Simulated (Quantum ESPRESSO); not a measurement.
# The (211) face of bcc Li (12-atom slab): surface electronic structure, part 3 of 7

Aim: the bands that angle-resolved photoemission would see on the (211) face of bcc Li (12-atom slab), and the vacuum level.

Quantum ESPRESSO 7.5; DFT, PBEsol, plane waves, ultrasoft GBRV pseudopotentials, scalar-relativistic.

So far. Step 2 (The crystal that the slab is cut from: self-consistent …): The run ends at a pressure of -0.81 GPa.

**4. Projected DOS and spectra**

projwfc.x splits the states by atom and shell, which the spectra need, since each shell has its own cross section.

The input, projwfc.in:

```
&projwfc
  prefix = 'pes'
  outdir = './tmp'
  filpdos = 'pes'
  ngauss = 0
  degauss = 0.00735
  DeltaE = 0.05
  Emin = -29.24
  Emax = 12.76
/
```

Launch:

```console
$ OMP_NUM_THREADS=1 mpirun -n 4 projwfc.x -nk 4 -in projwfc.in > projwfc.out
```

The program printed:

```text
[banner, memory and clock lines left out]
Program PROJWFC v.7.5 starts

          URL

     ./tmp/pes.save/

     IMPORTANT: XC functional enforced from input :
     Exchange-correlation= PBESOL
                           (   1   4  10   8   0   0   0)
     Any further DFT definition will be discarded
     Please, verify this is what you really want

     G-vector sticks info

     Gaussian broadening (read from input): ngauss,degauss=   0    0.007350

     Calling projwave ....

  Problem Sizes
  natomwfc =            5
  nbnd     =           14
  nkstot   =          256
  npwx     =          638
  nkb      =            9

     Atomic states used for projection
     (read from pseudopotential files):

     state #   1: atom   1 (Li ), wfc  1 (l=0 m= 1)
     state #   2: atom   1 (Li ), wfc  2 (l=0 m= 1)
     state #   3: atom   1 (Li ), wfc  3 (l=1 m= 1)
     state #   4: atom   1 (Li ), wfc  3 (l=1 m= 2)
     state #   5: atom   1 (Li ), wfc  3 (l=1 m= 3)

 k =   0.0000000000  0.0000000000  0.0000000000
==== e(   1) =   -45.31988 eV ====
     psi = 0.966*[#   1]+0.034*[#   2]
    |psi|^2 = 1.000
==== e(   2) =    -2.73188 eV ====
     psi = 0.966*[#   2]+0.034*[#   1]
    |psi|^2 = 1.000
==== e(   3) =    14.77693 eV ====
     psi = 0.309*[#   3]+0.309*[#   4]+0.309*[#   5]
    |psi|^2 = 0.926
==== e(   4) =    14.77693 eV ====
     psi = 0.309*[#   3]+0.309*[#   4]+0.309*[#   5]
    |psi|^2 = 0.926
==== e(   5) =    14.77693 eV ====
     psi = 0.309*[#   3]+0.309*[#   4]+0.309*[#   5]
    |psi|^2 = 0.926
==== e(   6) =    19.33023 eV ====

    |psi|^2 = 0.000
==== e(   7) =    19.33023 eV ====

    |psi|^2 = 0.000
==== e(   8) =    19.33023 eV ====

    |psi|^2 = 0.000
==== e(   9) =    20.27761 eV ====

    |psi|^2 = 0.000
==== e(  10) =    20.27761 eV ====

    |psi|^2 = 0.000
==== e(  11) =    20.60154 eV ====

    |psi|^2 = 0.000
==== e(  12) =    20.60154 eV ====

    |psi|^2 = 0.000
==== e(  13) =    20.60154 eV ====

    |psi|^2 = 0.000
==== e(  14) =    30.44123 eV ====

    |psi|^2 = 0.000

 k =   0.0433012702  0.0433012702  0.0000000000
==== e(   1) =   -45.31950 eV ====
     psi = 0.963*[#   1]+0.029*[#   2]+0.003*[#   3]+0.003*[#   4]+0.003*[#   5]

    |psi|^2 = 1.000
==== e(   2) =    -2.68567 eV ====
     psi = 0.908*[#   2]+0.035*[#   1]+0.019*[#   3]+0.019*[#   4]+0.019*[#   5]

    |psi|^2 = 1.000
[...]
psi = 0.290*[#   3]+0.290*[#   4]+0.290*[#   5]+0.059*[#   2]+0.002*[#   1]

[...]
psi = 0.310*[#   3]+0.310*[#   4]+0.310*[#   5]
[...]
psi = 0.309*[#   3]+0.309*[#   4]+0.309*[#   5]
[...]
psi = 0.002*[#   3]+0.002*[#   4]+0.002*[#   5]
[...]
psi = 0.001*[#   3]+0.001*[#   4]+0.001*[#   5]
[...]
k =   0.0866025404  0.0866025404  0.0000000000
[...]
psi = 0.957*[#   1]+0.017*[#   2]+0.009*[#   3]+0.009*[#   4]+0.009*[#   5]

[...]
psi = 0.768*[#   2]+0.065*[#   3]+0.065*[#   4]+0.065*[#   5]+0.036*[#   1]

[...]
psi = 0.239*[#   3]+0.239*[#   4]+0.239*[#   5]+0.196*[#   2]+0.006*[#   1]

[...]
psi = 0.315*[#   3]+0.315*[#   4]+0.315*[#   5]
[...]
psi = 0.311*[#   3]+0.311*[#   4]+0.311*[#   5]
[...]
psi = 0.010*[#   3]+0.010*[#   4]+0.010*[#   5]+0.009*[#   2]
[...]
psi = 0.001*[#   3]+0.001*[#   4]+0.001*[#   5]
[...]
psi = 0.002*[#   3]+0.002*[#   4]+0.002*[#   5]
[...]
k =   0.1299038106  0.1299038106  0.0000000000
[...]
psi = 0.951*[#   1]+0.014*[#   3]+0.014*[#   4]+0.014*[#   5]+0.007*[#   2]

[...]
psi = 0.608*[#   2]+0.118*[#   3]+0.118*[#   4]+0.118*[#   5]+0.037*[#   1]

[...]
psi = 0.345*[#   2]+0.183*[#   3]+0.183*[#   4]+0.183*[#   5]+0.011*[#   1]

[...]
psi = 0.321*[#   3]+0.321*[#   4]+0.321*[#   5]
[...]
psi = 0.312*[#   3]+0.312*[#   4]+0.312*[#   5]
[...]
psi = 0.028*[#   2]+0.013*[#   3]+0.013*[#   4]+0.013*[#   5]
[...]
psi = 0.003*[#   3]+0.003*[#   4]+0.003*[#   5]
[...]
psi = 0.002*[#   2]
[...]
psi = 0.002*[#   3]+0.002*[#   4]+0.002*[#   5]
[...]
k =   0.1732050808  0.1732050808  0.0000000000
[...]
psi = 0.948*[#   1]+0.017*[#   3]+0.017*[#   4]+0.017*[#   5]+0.002*[#   2]

[...]
psi = 0.465*[#   2]+0.166*[#   3]+0.166*[#   4]+0.166*[#   5]+0.036*[#   1]

[...]
psi = 0.479*[#   2]+0.138*[#   3]+0.138*[#   4]+0.138*[#   5]+0.014*[#   1]

[...]
psi = 0.325*[#   3]+0.325*[#   4]+0.325*[#   5]
[...]
psi = 0.043*[#   2]+0.010*[#   3]+0.010*[#   4]+0.010*[#   5]
[...]
psi = 0.003*[#   2]
[...]
psi = 0.002*[#   2]
[...]
k =   0.2165063509  0.2165063509  0.0000000000
[...]
psi = 0.949*[#   1]+0.017*[#   3]+0.017*[#   4]+0.017*[#   5]
[...]
psi = 0.349*[#   2]+0.206*[#   3]+0.206*[#   4]+0.206*[#   5]+0.034*[#   1]

[...]
psi = 0.593*[#   2]+0.103*[#   3]+0.103*[#   4]+0.103*[#   5]+0.016*[#   1]

[...]
psi = 0.046*[#   2]+0.006*[#   3]+0.006*[#   4]+0.006*[#   5]
[...]
psi = 0.003*[#   2]
[...]
k =   0.2598076211  0.2598076211  0.0000000000
[...]
psi = 0.954*[#   1]+0.015*[#   3]+0.015*[#   4]+0.015*[#   5]
[...]
psi = 0.257*[#   2]+0.238*[#   3]+0.238*[#   4]+0.238*[#   5]+0.029*[#   1]

[...]
psi = 0.691*[#   2]+0.077*[#   3]+0.077*[#   4]+0.077*[#   5]+0.016*[#   1]

[...]
psi = 0.041*[#   2]+0.003*[#   3]+0.003*[#   4]+0.003*[#   5]
[...]
psi = 0.003*[#   2]
[...]
psi = 0.001*[#   2]
[...]
k =   0.3031088913  0.3031088913  0.0000000000
[...]
psi = 0.032*[#   2]+0.001*[#   3]+0.001*[#   4]+0.001*[#   5]
[...]
psi = 0.001*[#   2]
[...]
psi = 0.002*[#   2]
[...]
k =   0.3464101615  0.3464101615  0.0000000000
[...]
psi = 0.023*[#   2]
[...]
psi = 0.002*[#   2]
[...]
k =   0.3897114317  0.3897114317  0.0000000000
[...]
psi = 0.017*[#   2]
[...]
psi = 0.002*[#   2]
[...]
k =  -0.4330127019 -0.4330127019  0.0000000000
[...]
psi = 0.997*[#   1]+0.003*[#   2]
[...]
psi = 0.978*[#   2]+0.003*[#   1]
[...]
psi = 0.016*[#   2]
[...]
psi = 0.002*[#   2]
[...]
k =   0.0866025404  0.0433012702  0.0433012702
[...]
psi = 0.304*[#   3]+0.304*[#   4]+0.304*[#   5]+0.015*[#   2]
[...]
psi = 0.004*[#   3]+0.004*[#   4]+0.004*[#   5]+0.002*[#   2]
[...]
k =   0.1299038106  0.0866025404  0.0433012702
[...]
psi = 0.302*[#   3]+0.302*[#   4]+0.302*[#   5]+0.013*[#   2]
[...]
psi = 0.018*[#   3]+0.018*[#   4]+0.018*[#   5]+0.006*[#   2]
[...]
psi = 0.009*[#   3]+0.009*[#   4]+0.009*[#   5]+0.005*[#   2]
[...]
psi = 0.002*[#   3]+0.002*[#   4]+0.002*[#   5]+0.001*[#   2]
[...]
psi = 0.002*[#   3]+0.002*[#   4]+0.002*[#   5]+0.001*[#   2]
[...]
k =   0.1732050808  0.1299038106  0.0433012702
[...]
psi = 0.300*[#   3]+0.300*[#   4]+0.300*[#   5]+0.010*[#   2]
[...]
k =   0.2165063509  0.1732050808  0.0433012702
[...]
psi = 0.001*[#   2]
[...]
psi = 0.002*[#   2]
[...]
k =   0.2598076211  0.2165063509  0.0433012702
[...]
psi = 0.994*[#   1]+0.004*[#   2]
[...]
psi = 0.994*[#   1]+0.004*[#   2]
[...]
psi = 0.990*[#   1]+0.007*[#   2]
[...]
psi = 0.989*[#   1]+0.008*[#   2]
[...]
psi = 0.990*[#   1]+0.009*[#   2]
[...]
psi = 0.996*[#   1]+0.004*[#   2]
[...]
psi = 0.993*[#   1]+0.005*[#   2]
[...]
psi = 0.993*[#   1]+0.006*[#   2]
[...]
[... cut ...]
[...]
psi = 0.006*[#   2]
[...]
psi = 0.003*[#   2]
[...]
psi = 0.001*[#   2]
[...]
psi = 0.003*[#   2]
[...]
k =  -0.7361215932 -0.2165063509 -0.2598076211
[...]
psi = 0.002*[#   2]
[...]
k =  -0.6928203230 -0.1732050808 -0.2598076211
[...]
psi = 0.002*[#   2]
[...]
k =  -0.6928203230 -0.2165063509 -0.2165063509
[...]
psi = 0.984*[#   1]+0.014*[#   2]
[...]
psi = 0.023*[#   2]+0.002*[#   3]+0.002*[#   4]+0.002*[#   5]
[...]
psi = 0.002*[#   2]
[...]
psi = 0.005*[#   3]+0.005*[#   4]+0.005*[#   5]+0.004*[#   2]
[...]
k =   0.3464101615  0.3464101615  0.3464101615
[...]
psi = 0.987*[#   1]+0.007*[#   2]+0.002*[#   3]+0.002*[#   4]+0.002*[#   5]

[...]
psi = 0.311*[#   3]+0.311*[#   4]+0.311*[#   5]+0.063*[#   2]+0.003*[#   1]

[...]
psi = 0.923*[#   2]+0.020*[#   3]+0.020*[#   4]+0.020*[#   5]+0.010*[#   1]

[...]
k =   0.3897114317  0.3897114317  0.3464101615
[...]
psi = 0.990*[#   1]+0.008*[#   2]
[...]
psi = 0.321*[#   3]+0.321*[#   4]+0.321*[#   5]+0.035*[#   2]
[...]
psi = 0.322*[#   3]+0.322*[#   4]+0.322*[#   5]+0.022*[#   2]
[...]
psi = 0.929*[#   2]+0.018*[#   3]+0.018*[#   4]+0.018*[#   5]+0.009*[#   1]

[...]
k =   0.4330127019  0.4330127019  0.3464101615
[...]
psi = 0.991*[#   1]+0.009*[#   2]
[...]
psi = 0.311*[#   3]+0.311*[#   4]+0.311*[#   5]+0.060*[#   2]
[...]
psi = 0.926*[#   2]+0.020*[#   3]+0.020*[#   4]+0.020*[#   5]+0.009*[#   1]

[...]
k =   0.0000000000  0.0000000000  0.3464101615
[...]
psi = 0.947*[#   1]+0.017*[#   3]+0.017*[#   4]+0.017*[#   5]
[...]
psi = 0.288*[#   2]+0.227*[#   3]+0.227*[#   4]+0.227*[#   5]+0.032*[#   1]

[...]
psi = 0.325*[#   3]+0.325*[#   4]+0.325*[#   5]
[...]
psi = 0.697*[#   2]+0.087*[#   3]+0.087*[#   4]+0.087*[#   5]+0.021*[#   1]

[...]
psi = 0.004*[#   3]+0.004*[#   4]+0.004*[#   5]
[...]
psi = 0.004*[#   3]+0.004*[#   4]+0.004*[#   5]
[...]
psi = 0.007*[#   2]
[...]
psi = 0.002*[#   3]+0.002*[#   4]+0.002*[#   5]
[...]
psi = 0.002*[#   3]+0.002*[#   4]+0.002*[#   5]
[...]
k =   0.4330127019  0.3897114317  0.3897114317
[...]
psi = 0.991*[#   1]+0.009*[#   2]
[...]
psi = 0.328*[#   3]+0.328*[#   4]+0.328*[#   5]+0.010*[#   2]
[...]
==== e(   3) =     4.07498 eV ====
     psi = 0.331*[#   3]+0.331*[#   4]+0.331*[#   5]
    |psi|^2 = 0.992
==== e(   4) =     4.87972 eV ====
     psi = 0.322*[#   3]+0.322*[#   4]+0.322*[#   5]+0.022*[#   2]
    |psi|^2 = 0.988
==== e(   5) =     8.72952 eV ====
     psi = 0.954*[#   2]+0.011*[#   3]+0.011*[#   4]+0.011*[#   5]+0.009*[#   1]

    |psi|^2 = 0.995
==== e(   6) =    22.55812 eV ====
     psi = 0.003*[#   3]+0.003*[#   4]+0.003*[#   5]
    |psi|^2 = 0.008
==== e(   7) =    23.12016 eV ====
     psi = 0.001*[#   3]+0.001*[#   4]+0.001*[#   5]
    |psi|^2 = 0.004
==== e(   8) =    24.05371 eV ====

    |psi|^2 = 0.002
==== e(   9) =    26.91871 eV ====

    |psi|^2 = 0.001
==== e(  10) =    27.65590 eV ====

    |psi|^2 = 0.000
```

It took 1.1 s on 4 MPI ranks of Intel Xeon Platinum 8488C (Sapphire Rapids), shared host.

This step gave:

| Quantity | Value |
| --- | --- |
| zero of energy | Fermi level |
| share of occupied states in no projected shell | 0.0012 of the occupied states in the window |
| DOS at the Fermi level | 0.4982 states/eV/cell |

This run's widths, added to any smearing of the DOS itself: Gaussian 0.15 eV, Lorentzian 0.2 eV. Table of intensity by binding energy, zero at the Fermi level; values in % of the maximum within 13 eV:

| binding energy (eV) | 21.2 eV | 150 eV | 400 eV | 1486.7 eV | 5414.7 eV |
| --- | --- | --- | --- | --- | --- |
| -1.0 | 2.39 | 1.89 | 1.80 | 1.78 | 1.78 |
| -0.5 | 5.35 | 4.01 | 3.80 | 3.76 | 3.74 |
| 0.0 | 45.0 | 30.4 | 28.2 | 27.7 | 27.6 |
| 0.5 | 88.9 | 65.5 | 61.7 | 60.9 | 60.7 |
| 1.0 | 95.0 | 77.2 | 74.2 | 73.5 | 73.3 |
| 1.5 | 97.9 | 86.6 | 84.5 | 84.0 | 83.9 |
| 2.0 | 97.5 | 93.2 | 92.0 | 91.7 | 91.7 |
| 2.5 | 95.8 | 98.4 | 98.1 | 98.1 | 98.0 |
| 3.0 | 85.0 | 93.2 | 93.8 | 93.9 | 93.9 |
| 3.5 | 29.8 | 33.8 | 34.1 | 34.2 | 34.2 |
| 4.0 | 4.51 | 4.79 | 4.80 | 4.80 | 4.80 |
| 4.5 | 2.14 | 2.19 | 2.19 | 2.19 | 2.19 |
| 5.0 | 1.32 | 1.33 | 1.32 | 1.32 | 1.32 |

Recipe: projected DOS times atomic cross section and asymmetry factor (linear light, 0° from the polarisation), occupied states only, Fermi edge at 20 K, a Lorentzian width of 0.2 eV growing by 0 eV per eV of binding energy, and a resolution of 0.15 eV. Curves are cut 10 eV under the photon energy, above any shell that the free atom's threshold puts out of reach, or at the lower edge of the window: 5.1 eV at 21.2 eV, 5.1 eV at 150 eV, 5.1 eV at 400 eV, 5.1 eV at 1486.7 eV and 5.1 eV at 5414.7 eV. Matrix elements of the solid and inelastic losses aren't modelled, nor non-dipole terms, which matter above 3 keV.

Share of each shell in the spectrum's area (%), by photon energy:

| shell | 21.2 eV | 150 eV | 400 eV | 1486.7 eV | 5414.7 eV |
| --- | --- | --- | --- | --- | --- |
| Li 2s | 72.7 | 95.3 | 98.9 | 99.7 | 99.9 |
| Li 2p | 27.3 | 4.7 | 1.1 | 0.3 | 0.1 |

Cross sections used, in Mb an electron:

| shell | 21.2 eV | 150 eV | 400 eV | 1486.7 eV | 5414.7 eV |
| --- | --- | --- | --- | --- | --- |
| Li 2s | 0.47 | 0.0070 | 5.5e-4 | 1.1e-5 | 1.7e-7 |
| Li 2p | 0.075 | 2.3e-4 | 5.6e-6 | 3.3e-8 | 1.5e-10 |

At the Fermi level the DOS is 0.50 states/eV a cell, and on the broadened curves Li 2p holds 90 % of the total there.

[end of part 3 of 7]

[Logs are printed without paths, hosts, clocks, repeated set-up lines and the standing remarks that a program may print on its own settings, such as how far it seeks lower states.]

[Hosts, paths, dates, database ids (printed as entryN), source tags and the programs' standing remarks are cut or masked in the printed files.]

[Maps of the electrostatic potential energy from the unnamed code leave out the sawtooth potential of an applied field or a dipole correction, so their vacuum need not be flat; work functions include it.]
